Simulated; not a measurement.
# Magnetic state of NaCrGe2O6 from several starts

Does NaCrGe2O6 prefer parallel or opposed moments?

Program: an electronic-structure code. Level of theory: PBEsol with U = 3.5 eV on Cr d; plane-wave spin-polarised DFT, collinear, default PAW files, self-consistent single point. Results are calculated unless marked as measured.

## 1. The starting structure

It takes space group C2/c (No. 15, monoclinic). The conventional cell has a = 9.915 Å, b = 8.844 Å, c = 5.459 Å, α = 90.00°, β = 107.55°, γ = 90.00°. Na has 8 O at 2.40 to 2.76 Å nearest. Nearest to Cr lie 6 O at 1.95 to 2.05 Å. Nearest to Ge lie 4 O at 1.72 to 1.76 Å. O has 1 Ge at 1.75 Å and 2 Cr at 2.02 to 2.05 Å and 1 Na at 2.40 Å nearest. Nearest to O lie 1 Ge at 1.72 Å and 1 Cr at 1.95 Å and 1 Na at 2.49 Å. O has 2 Ge at 1.74 to 1.76 Å and 2 Na at 2.45 to 2.76 Å nearest. Farther neighbours and most contacts between anions are not listed.

## 2. Run 1 (ferro ++)

The first start has every moment pointing the same way.

input.yaml

```yaml
crystal:
  lattice:
    - [4.95755, -4.42205, 0.0]
    - [4.95755, 4.42205, 0.0]
    - [-1.6460647892, 0.0, 5.2054405154]
  atoms:
    - { symbol: Na, position: [0.3024, 0.6976, 0.75] }
    - { symbol: Na, position: [0.6976, 0.3024, 0.25] }
    - { symbol: Cr, position: [0.08774, 0.91226, 0.25], spin: 3.0 }
    - { symbol: Cr, position: [0.91226, 0.08774, 0.75], spin: 3.0 }
    - { symbol: Ge, position: [0.19423, 0.38677, 0.22762] }
    - { symbol: Ge, position: [0.61323, 0.80577, 0.27238] }
    - { symbol: Ge, position: [0.80577, 0.61323, 0.77238] }
    - { symbol: Ge, position: [0.38677, 0.19423, 0.72762] }
    - { symbol: O, position: [0.0242, 0.1868, 0.1284] }
    - { symbol: O, position: [0.8132, 0.9758, 0.3716] }
    - { symbol: O, position: [0.9758, 0.8132, 0.8716] }
    - { symbol: O, position: [0.1868, 0.0242, 0.6284] }
    - { symbol: O, position: [0.0859, 0.6335, 0.3085] }
    - { symbol: O, position: [0.3665, 0.9141, 0.1915] }
    - { symbol: O, position: [0.9141, 0.3665, 0.6915] }
    - { symbol: O, position: [0.6335, 0.0859, 0.8085] }
    - { symbol: O, position: [0.3502, 0.3756, 0.0069] }
    - { symbol: O, position: [0.6244, 0.6498, 0.4931] }
    - { symbol: O, position: [0.6498, 0.6244, 0.9931] }
    - { symbol: O, position: [0.3756, 0.3502, 0.5069] }
magnetization:
  spin_polarized: true
kpoints:
  mp_grid: { grid: [4, 4, 6] }
hamiltonian:
  xc: pbesol
  hubbard:
    sites: [{ species: Cr, l: d, u_eff: 3.5 }]
    projectors: ortho-atomic
scf:
  occupations: { method: fermi_dirac, width: 0.1 }
checkpoint:
  write: ground.run
  compress: false
  write_wavefunctions: false
  write_every: 100000
```

Run with:

```bash
$ dft run input.yaml --threads 16 --pin off --max-ram 30720MiB --backend cpu --events-out ev --progress --plain --runs-dir out
```

Numbers of over 12 decimals in the logs are rounded to 6 here.

The log of the run:

```text
Engine: dft, aarch64-unknown-linux-gnu
Pseudopotentials: kind: paw
Pseudopotential: Na, paw, valence charge 9, recommended cutoff 420 eV (normal), Na.paw
Pseudopotential: Cr, paw, valence charge 14, recommended cutoff 420 eV (normal), Cr.paw
Pseudopotential: Ge, paw, valence charge 14, recommended cutoff 420 eV (normal), Ge.paw
Pseudopotential: O, paw, valence charge 6, recommended cutoff 420 eV (normal), O.paw
Functional definition: PBEsol
  exchange = pbesol_x
  correlation = pbesol_c
Crystal: 20 atoms, lattice volume = 228.233 Å³
Basis set: ecut = 420 eV, 4449 PW (Γ)
Bands: 110, of which v1, the nominal top of the filled ones, is band 87 counted from 1 (86 counted from 0)
Symmetry: 4 space group operations
Space group: C2/c (ITA 15), of the structure as read, at distance tolerance 6.1e-5 Å
Magnetic group: BNS 15.85 (UNI 92), of the structure as read, at distance tolerance 6.1e-5 Å
k-points: 34 of 96
Non-local potential: Na, projectors of the file, l = 0: 3, l = 1: 2, l = 2: 1
Non-local potential: Cr, projectors of the file, l = 0: 3, l = 1: 2, l = 2: 3, l = 3: 1
Non-local potential: Ge, projectors of the file, l = 0: 2, l = 1: 2, l = 2: 3, l = 3: 1
Non-local potential: O, projectors of the file, l = 0: 2, l = 1: 2, l = 2: 1
PAW form: soft (Blöchl's): semilocal exchange-correlation on the pseudo side does not see the compensation charge
PAW frozen core: Na, regenerated for the run's functional, and the local potential with it (the file was generated under x = pbe(κ = 0.804, μ = 0.219515), c = pbe(β = 0.066725))
PAW frozen core: Cr, regenerated for the run's functional, and the local potential with it (the file was generated under x = pbe(κ = 0.804, μ = 0.219515), c = pbe(β = 0.066725))
PAW frozen core: Ge, regenerated for the run's functional, and the local potential with it (the file was generated under x = pbe(κ = 0.804, μ = 0.219515), c = pbe(β = 0.066725))
PAW frozen core: O, regenerated for the run's functional, and the local potential with it (the file was generated under x = pbe(κ = 0.804, μ = 0.219515), c = pbe(β = 0.066725))
PAW one-centre angular grid: Na, 110 points (default); XC on 64 Gauss nodes
PAW one-centre angular grid: Cr, 590 points (default); XC on 64 Gauss nodes
PAW one-centre angular grid: Ge, 590 points (default); XC on 64 Gauss nodes
PAW one-centre angular grid: O, 110 points (default); XC on 64 Gauss nodes
Initial density: superposition of atomic densities (chi_scale 0.1, normalization cell, long waves kept (reshape's long-wave potential 0.07 eV rms))
Starting moments: Σ|m| = 6 μB on 2 of 20 sites
Initial wavefunctions: pseudopotential atomic-orbital guess
Functional: x = pbesol(κ = 0.804, μ = 0.123457), c = pbesol(β = 0.046)
SCF iter   1: F=—  HF=-33396.559496 eV  |F-HF|=—  |Δ(HF+E_count)|=         —  Δρ=4.55e-2 (↑4.55e-2 ↓4.32e-2)  dr2=1.12e1  dr2_m=5.40e-1  M=6.000 μB ∫|m|=7.059 μB  β_m=1.00  ethr=3.10e-3  ⟨swp⟩=5.6  Hψ=25585  notcnv=0  defer=107
preconditioner: auto → Resta (q_TF=auto, 2.608 Å⁻¹)  ε∞=3.4  [insulator: Δε(μ)=0.909 eV  Ē_g=19.755 eV  σ=0.100 eV  W_gap=0.97  n_scr=64 (ndim 8)  ℏωp=30.5 eV  f_vac=0.001  D(μ)=0.07/eV (n_scr^D=0)  ε∞_Penn≈3.4]
spin=Collinear: Resta preconditioning applied to the charge; magnetization (m = ρ↑ − ρ↓) channel mixes plain (no charge-response kernel on spin).
SCF iter   2: F=—  HF=-33396.017467 eV  |F-HF|=—  |Δ(HF+E_count)|=   5.42e-1  Δρ=2.89e-2 (↑2.89e-2 ↓2.78e-2)  dr2=4.93e0  dr2_m=2.10e-2  M=6.000 μB ∫|m|=7.017 μB  β_m=0.30  ethr=3.10e-3  ⟨swp⟩=2.6  Hψ=14328  notcnv=0  defer=978
SCF iter   3: F=—  HF=-33395.420312 eV  |F-HF|=—  |Δ(HF+E_count)|=   5.97e-1  Δρ=1.11e-2 (↑1.11e-2 ↓1.07e-2)  dr2=6.08e-1  dr2_m=1.49e-2  M=6.000 μB ∫|m|=6.937 μB  β_m=0.30  ethr=2.83e-3  ⟨swp⟩=2.1  Hψ=12883  notcnv=0  defer=978
SCF iter   4: F=—  HF=-33395.643832 eV  |F-HF|=—  |Δ(HF+E_count)|=   2.24e-1  Δρ=6.60e-3 (↑6.60e-3 ↓4.79e-3)  dr2=1.93e-1  dr2_m=1.82e-2  M=6.000 μB ∫|m|=6.832 μB  β_m=0.30  ethr=3.50e-4  ⟨swp⟩=2.1  Hψ=9164  notcnv=0  defer=962
SCF iter   5: F=—  HF=-33395.800969 eV  |F-HF|=—  |Δ(HF+E_count)|=   1.57e-1  Δρ=3.85e-3 (↑3.85e-3 ↓2.65e-3)  dr2=4.39e-2  dr2_m=1.14e-2  M=6.000 μB ∫|m|=6.776 μB  β_m=0.30  ethr=1.11e-4  ⟨swp⟩=2.2  Hψ=9569  notcnv=0  defer=959
SCF iter   6: F=—  HF=-33395.907745 eV  |F-HF|=—  |Δ(HF+E_count)|=   1.07e-1  Δρ=2.63e-3 (↑1.50e-3 ↓2.63e-3)  dr2=7.03e-3  dr2_m=6.82e-3  M=6.000 μB ∫|m|=6.740 μB  β_m=0.30  ethr=2.53e-5  ⟨swp⟩=2.2  Hψ=12635  notcnv=0  defer=959
SCF iter   7: F=—  HF=-33395.964403 eV  |F-HF|=—  |Δ(HF+E_count)|=   5.67e-2  Δρ=1.94e-3 (↑1.94e-3 ↓1.88e-3)  dr2=7.95e-4  dr2_m=7.27e-3  M=6.000 μB ∫|m|=6.690 μB  β_m=0.30  ethr=4.04e-6  ⟨swp⟩=2.0  Hψ=13439  notcnv=0  defer=955
SCF iter   8: F=—  HF=-33395.996674 eV  |F-HF|=—  |Δ(HF+E_count)|=   3.23e-2  Δρ=1.89e-3 (↑1.89e-3 ↓1.52e-3)  dr2=5.88e-4  dr2_m=6.03e-3  M=6.000 μB ∫|m|=6.653 μB  β_m=0.30  ethr=4.57e-7  ⟨swp⟩=2.0  Hψ=12441  notcnv=0  defer=955
SCF iter   9: F=—  HF=-33396.014920 eV  |F-HF|=—  |Δ(HF+E_count)|=   1.82e-2  Δρ=1.54e-3 (↑1.54e-3 ↓1.38e-3)  dr2=1.72e-4  dr2_m=4.43e-3  M=6.000 μB ∫|m|=6.625 μB  β_m=0.30  ethr=3.38e-7  ⟨swp⟩=2.2  Hψ=12456  notcnv=0  defer=955
SCF iter  10: F=—  HF=-33396.025310 eV  |F-HF|=—  |Δ(HF+E_count)|=   1.04e-2  Δρ=1.29e-3 (↑1.29e-3 ↓1.22e-3)  dr2=5.62e-5  dr2_m=3.27e-3  M=6.000 μB ∫|m|=6.602 μB  β_m=0.30  ethr=9.87e-8  ⟨swp⟩=2.5  Hψ=12632  notcnv=0  defer=954
SCF iter  11: F=—  HF=-33396.031304 eV  |F-HF|=—  |Δ(HF+E_count)|=   5.99e-3  Δρ=1.10e-3 (↑1.10e-3 ↓1.05e-3)  dr2=1.80e-5  dr2_m=2.42e-3  M=6.000 μB ∫|m|=6.583 μB  β_m=0.30  ethr=3.23e-8  ⟨swp⟩=2.0  Hψ=13091  notcnv=0  defer=952
SCF iter  12: F=—  HF=-33396.034855 eV  |F-HF|=—  |Δ(HF+E_count)|=   3.55e-3  Δρ=9.91e-4 (↑9.91e-4 ↓8.62e-4)  dr2=5.48e-5  dr2_m=1.79e-3  M=6.000 μB ∫|m|=6.566 μB  β_m=0.30  ethr=1.04e-8  ⟨swp⟩=2.5  Hψ=12896  notcnv=0  defer=952
Mixer restart at iter 12: flushing history
spin-set hold released at iteration 12 (site moments contracting): the magnetisation degrees of freedom join the quasi-Newton model from the next iteration; the mixer history was flushed
SCF iter  13: F=—  HF=-33396.036991 eV  |F-HF|=—  |Δ(HF+E_count)|=   2.14e-3  Δρ=8.73e-4 (↑8.73e-4 ↓7.04e-4)  dr2=9.70e-5  dr2_m=1.30e-3  M=6.000 μB ∫|m|=6.553 μB  β_m=0.54  ethr=1.04e-8  ⟨swp⟩=2.5  Hψ=12753  notcnv=0  defer=952
SCF iter  14: F=—  HF=-33396.040240 eV  |F-HF|=—  |Δ(HF+E_count)|=   3.25e-3  Δρ=3.16e-4 (↑1.14e-4 ↓3.16e-4)  dr2=1.30e-4  dr2_m=7.91e-5  M=6.000 μB ∫|m|=6.510 μB  β_m=0.60  ethr=1.04e-8  ⟨swp⟩=3.4  Hψ=15251  notcnv=0  defer=950
SCF iter  15: F=—  HF=-33396.040294 eV  |F-HF|=—  |Δ(HF+E_count)|=   5.37e-5  Δρ=1.41e-4 (↑1.41e-4 ↓6.43e-5)  dr2=1.58e-5  dr2_m=2.16e-5  M=6.000 μB ∫|m|=6.500 μB  β_m=0.70  ethr=1.04e-8  ⟨swp⟩=2.1  Hψ=12912  notcnv=0  defer=946
SCF iter  16: F=—  HF=-33396.040309 eV  |F-HF|=—  |Δ(HF+E_count)|=   1.48e-5  Δρ=4.19e-5 (↑9.88e-6 ↓4.19e-5)  dr2=3.01e-6  dr2_m=1.11e-6  M=6.000 μB ∫|m|=6.497 μB  β_m=0.74  ethr=9.07e-9  ⟨swp⟩=2.4  Hψ=12503  notcnv=0  defer=946
SCF iter  17: F=—  HF=-33396.040309 eV  |F-HF|=—  |Δ(HF+E_count)|=   4.36e-7  Δρ=1.50e-5 (↑1.50e-5 ↓7.50e-6)  dr2=8.92e-7  dr2_m=7.43e-8  M=6.000 μB ∫|m|=6.496 μB  β_m=0.64  ethr=1.73e-9  ⟨swp⟩=2.0  Hψ=9974  notcnv=0  defer=946
SCF iter  18: F=-33396.040309 eV  HF=-33396.040309 eV  |F-HF|=9.64e-9  |Δ(HF+E_count)|=   1.94e-7  Δρ=3.28e-6 (↑3.28e-6 ↓2.59e-6)  dr2=6.37e-9  dr2_m=1.55e-8  M=6.000 μB ∫|m|=6.496 μB  ethr=5.75e-11  ⟨swp⟩=1.5  Hψ=19402  notcnv=0
SCF 1 converged in 18 iterations: F = -33396.040309 eV  dr2 = 6.37e-9
  greatest PAW one-centre occupation: 1.000 electrons in one spin orbital (limit 2), on the Cr atom at site 3 (counted from 0), in its partial waves of l = 0
SCF converged after 18 iterations
Magnetization: 6.0000 μB (90.0000 up, 84.0000 down)
Absolute magnetization: 6.5076 μB (∫|ρ↑−ρ↓|, with the PAW one-centre terms)
Spin contamination: 0.0591 ħ² per cell (⟨S²⟩ above its minimum at these occupations)
Per-site moments (μB) at R_I (Å): [(0.00116628, 0.991494), (0.00116628, 0.991494), (2.428046, 0.804594), (2.428046, 0.804594), (0.00311873, 0.708281), (0.00311873, 0.708281), (0.00311873, 0.708281), (0.00311873, 0.708281), (-0.028152, 0.723515), (-0.028152, 0.723515), (-0.028152, 0.723515), (-0.028152, 0.723515), (-0.0016612, 0.708281), (-0.0016612, 0.708281), (-0.0016612, 0.708281), (-0.0016612, 0.708281), (0.00299528, 0.718660), (0.00299528, 0.718660), (0.00299528, 0.718660), (0.00299528, 0.718660)]
Free energy (F): -33396.040309 eV
Harris-Foulkes:  -33396.040309 eV  (|F-HF|=9.64e-9)
Internal energy: -33396.040307 eV  (E = F + TS)
E sigma→0 (E₀):  -33396.040308 eV
Entropy (-TS):   -0.000002 eV (-0.000 meV/atom)
Fermi energy:    8.491321 eV
--- Per-component energies (eV) ---
  E_band       = -1623.566910
  E_kinetic    = 3472.198202
  E_local      = -19809.835724  (includes V_loc(G=0)·N_el)
  E_nonlocal   = 2686.380426
  E_hartree    = 8069.898962
  E_xc         = -1522.244661
  E_vxc        = -1828.557756  (∫ρ·V_xc dr)
  E_hubbard    = 3.628200  (on-site DFT+U / exact-exchange correction)
  E_vhub       = -7.674787  (the Hubbard potential's part of the band-sum identity)
  E_paw        = -12612.989458  (= ΣΔE_a)
  E_vpaw       = -2275.902601  (= ΣTr[D̂ρ^β])
  E_aug_tail   = 0.030956  (compensation charges beyond the density's cutoff)
  E_ewald      = -13687.631795
  E_core_change = 4.524586  (= ΣΔE_core)
  E_smearing   = -0.000002  (= −TS)
  E_closure    = 0.000000  (closes the sum)
  Σ components = -33396.040309   (vs F -33396.040309, Δ=0.00e0)
Occupation matrices written to <dir>
```

Elapsed: 20 s, on 16 threads of Arm Neoverse V1, shared host; peak memory 3.4 GiB; 4.8 min of CPU time.

In the SCF lines HF is the Harris–Foulkes energy and dr2 the Hartree energy of the density residual, in eV; the loop may stop once dr2 is under the threshold and the program's other checks hold. Hψ counts applications of the Hamiltonian.

Site moment by atom:

```tsv
atom	site moment (μB)
Na1	0.00
Na2	0.00
Cr3	2.43
Cr4	2.43
Ge5	0.00
Ge6	0.00
Ge7	0.00
Ge8	0.00
O9	-0.03
O10	-0.03
O11	-0.03
O12	-0.03
O13	0.00
O14	0.00
O15	0.00
O16	0.00
O17	0.00
O18	0.00
O19	0.00
O20	0.00
```

The run ends ferromagnetic, with moments up to 2.43 μB.

## 3. Run 2 (antiferro +−)

Now an order with opposed moments, at the same cutoff and smearing.

The shells start from the occupation matrices of the lowest run so far, in the hope that the orders share one orbital state.

input.yaml: that of step 2 with these lines changed.

```diff
@@ -9,3 +9,3 @@
     - { symbol: Cr, position: [0.08774, 0.91226, 0.25], spin: 3.0 }
-    - { symbol: Cr, position: [0.91226, 0.08774, 0.75], spin: 3.0 }
+    - { symbol: Cr, position: [0.91226, 0.08774, 0.75], spin: -3.0 }
     - { symbol: Ge, position: [0.19423, 0.38677, 0.22762] }
@@ -33,3 +33,34 @@
   hubbard:
-    sites: [{ species: Cr, l: d, u_eff: 3.5 }]
+    occupation_matrices:
+      a2_more:
+        matrix:
+          - [0.4365, 0.2626, 0.0, -0.0189, 0.0]
+          - [0.2626, 0.8601, 0.0, 0.0075, 0.0]
+          - [0.0, 0.0, 0.9355, 0.0, -0.178]
+          - [-0.0189, 0.0075, 0.0, 0.9842, 0.0]
+          - [0.0, 0.0, -0.178, 0.0, 0.3715]
+      a2_less:
+        matrix:
+          - [0.1916, -0.0537, 0.0, 0.0035, 0.0]
+          - [-0.0537, 0.1034, 0.0, -0.0024, 0.0]
+          - [0.0, 0.0, 0.0886, 0.0, 0.0367]
+          - [0.0035, -0.0024, 0.0, 0.0836, 0.0]
+          - [0.0, 0.0, 0.0367, 0.0, 0.211]
+      a3_more:
+        matrix:
+          - [0.4365, 0.2626, 0.0, -0.0189, 0.0]
+          - [0.2626, 0.8601, 0.0, 0.0075, 0.0]
+          - [0.0, 0.0, 0.9355, 0.0, -0.178]
+          - [-0.0189, 0.0075, 0.0, 0.9842, 0.0]
+          - [0.0, 0.0, -0.178, 0.0, 0.3715]
+      a3_less:
+        matrix:
+          - [0.1916, -0.0537, 0.0, 0.0035, 0.0]
+          - [-0.0537, 0.1034, 0.0, -0.0024, 0.0]
+          - [0.0, 0.0, 0.0886, 0.0, 0.0367]
+          - [0.0035, -0.0024, 0.0, 0.0836, 0.0]
+          - [0.0, 0.0, 0.0367, 0.0, 0.211]
+    sites:
+      - { site: 2, l: d, u_eff: 3.5, starting_ns: [{ spin: up, occupation_matrix: a2_more }, { spin: down, occupation_matrix: a2_less }] }
+      - { site: 3, l: d, u_eff: 3.5, starting_ns: [{ spin: up, occupation_matrix: a3_less }, { spin: down, occupation_matrix: a3_more }] }
     projectors: ortho-atomic
@@ -37,2 +68,3 @@
   occupations: { method: fermi_dirac, width: 0.1 }
+  lower_state_search: "off"
 checkpoint:
```

The log of the run:

```text
[...]
Crystal: 20 atoms, lattice volume = 228.233 Å³
Basis set: ecut = 420 eV, 4449 PW (Γ)
Bands: 110, of which v1, the nominal top of the filled ones, is band 87 counted from 1 (86 counted from 0)
Symmetry: 2 space group operations
[...]
k-points: 34 of 96 (time reversal used)
[...]
Starting moments: Σ|m| = 6 μB on 2 of 20 sites
Starting magnetic order: antiferromagnet; an inversion exchanges its spin sublattices: spin-degenerate at every k-point
[...]
SCF iter   1: F=—  HF=-33398.351944 eV  |F-HF|=—  |Δ(HF+E_count)|=         —  Δρ=4.55e-2 (↑4.55e-2 ↓4.55e-2)  dr2=1.14e1  dr2_m=5.92e-1  M=-0.000 μB ∫|m|=6.401 μB  β_m=1.00  ethr=3.10e-3  ⟨swp⟩=5.6  Hψ=25775  notcnv=0  defer=104
[...]
SCF iter  15: F=—  HF=-33396.027438 eV  |F-HF|=—  |Δ(HF+E_count)|=   5.62e-5  Δρ=8.01e-5 (↑8.01e-5 ↓8.01e-5)  dr2=3.44e-8  dr2_m=1.34e-5  M=-0.000 μB ∫|m|=6.423 μB  β_m=0.30  ethr=4.49e-11  ⟨swp⟩=3.0  Hψ=19584  notcnv=0
[...]
spin-set hold released at iteration 15 (site moments' squared step at or under half its running peak, from the soft ceiling on): the magnetisation degrees of freedom join the quasi-Newton model from the next iteration; the mixer history was flushed
SCF iter  16: F=—  HF=-33396.027469 eV  |F-HF|=—  |Δ(HF+E_count)|=   3.07e-5  Δρ=6.82e-5 (↑6.82e-5 ↓6.82e-5)  dr2=1.02e-7  dr2_m=9.70e-6  M=-0.000 μB ∫|m|=6.422 μB  β_m=0.65  ethr=1.97e-11  ⟨swp⟩=3.0  Hψ=19584  notcnv=0
[...]
SCF iter  19: F=-33396.027509 eV  HF=-33396.027509 eV  |F-HF|=1.01e-8  |Δ(HF+E_count)|=   1.45e-8  Δρ=1.69e-6 (↑1.69e-6 ↓1.69e-6)  dr2=1.45e-8  dr2_m=2.12e-9  M=-0.000 μB ∫|m|=6.417 μB  ethr=1.97e-11  ⟨swp⟩=1.0  Hψ=21866  notcnv=0
SCF 1 converged in 19 iterations: F = -33396.027509 eV  dr2 = 1.45e-8
[...]
SCF converged after 19 iterations
Magnetization: -0.0000 μB (87.0000 up, 87.0000 down)
Absolute magnetization: 6.4333 μB (∫|ρ↑−ρ↓|, with the PAW one-centre terms)
[...]
Per-site moments (μB) at R_I (Å): [(0.000505173, 0.991494), (-0.000505173, 0.991494), (2.421701, 0.804594), (-2.421701, 0.804594), (0.00109465, 0.708281), (0.00109465, 0.708281), (-0.00109465, 0.708281), (-0.00109465, 0.708281), (-0.00359478, 0.723515), (-0.00359478, 0.723515), (0.00359478, 0.723515), (0.00359478, 0.723515), (-0.00283707, 0.708281), (-0.00283707, 0.708281), (0.00283707, 0.708281), (0.00283707, 0.708281), (0.000626102, 0.718660), (0.000626102, 0.718660), (-0.000626102, 0.718660), (-0.000626102, 0.718660)]
Free energy (F): -33396.027509 eV
[...]
Internal energy: -33396.027508 eV  (E = F + TS)
E sigma→0 (E₀):  -33396.027508 eV
Entropy (-TS):   -0.000001 eV (-0.000 meV/atom)
Fermi energy:    8.556679 eV
[...]
--- Specified on-site occupations, and those of the state reported ---
  electrons in the specified blocks: 8.5320 specified, 8.5323 found
  site 2 (l=d) ↑: largest change of an orbital's occupation 0.0033; electrons 3.5878 specified, 3.5840 found; spectral distance 0.0034
  site 3 (l=d) ↓: largest change of an orbital's occupation 0.0033; electrons 3.5878 specified, 3.5840 found; spectral distance 0.0034
[...]
Occupation matrices written to <dir>
```

The job ended after 36 s (16 threads; peak memory 3 GiB).

Site moment by atom:

```tsv
atom	site moment (μB)
Na1	0.00
Na2	0.00
Cr3	2.42
Cr4	-2.42
Ge5	0.00
Ge6	0.00
Ge7	0.00
Ge8	0.00
O9	0.00
O10	0.00
O11	0.00
O12	0.00
O13	0.00
O14	0.00
O15	0.00
O16	0.00
O17	0.00
O18	0.00
O19	0.00
O20	0.00
```

The run ends antiferromagnetic, with moments up to 2.42 μB, 0.640 meV an atom above the first run in free energy.

## 4. The states side by side

Lowest of the starts tried; no proof of the ground state. Ranking, by row:

```tsv
typed order	final state	order kept	energy over the lowest (meV an atom)	energy (meV a magnetic atom)	largest moment (μB)	net moment (μB a cell)	atoms
ferro ++	ferromagnetic	yes	0	0	2.428	6	20
antiferro +-	antiferromagnetic	yes	0.64	6.4	2.422	0	20
```

## 5. What came out

- lowest state found: ferromagnetic (typed ferro ++)
- largest site moment in that state: 2.43 μB
- net moment a cell in that state: 6 μB
- next state: antiferromagnetic, 6.40 meV a magnetic atom higher

In words: Of the runs that finished, the ferromagnetic state from the start «ferro ++» lies lowest, with moments up to 2.43 μB, 6.4 meV a magnetic atom below the next, an antiferromagnetic state. The moments on Cr change by no more than 1 % between the orders, so they keep their size.

Caveats: Only 2 distinct end states were reached, which is no proof of the ground state: further patterns and wavevectors are not in the ranking. The cell is a database entry; whether it is the phase that this substance takes at low temperature was not checked, so the results belong to this structure alone.

[Logs and program files are shortened in this print: banners, set-up blocks, solver, clock and traceback lines can be left out without a mark of their own.]

[Logs are printed without paths, hosts, clocks, repeated set-up lines and the standing remarks that a program may print on its own settings, such as how far it seeks lower states.]

[Hosts, paths, dates, database ids (printed as entryN), source tags and the programs' standing remarks are cut or masked in the printed files.]

[Where a cell is said to come from a database of computed structures, the database is the Materials Project.]
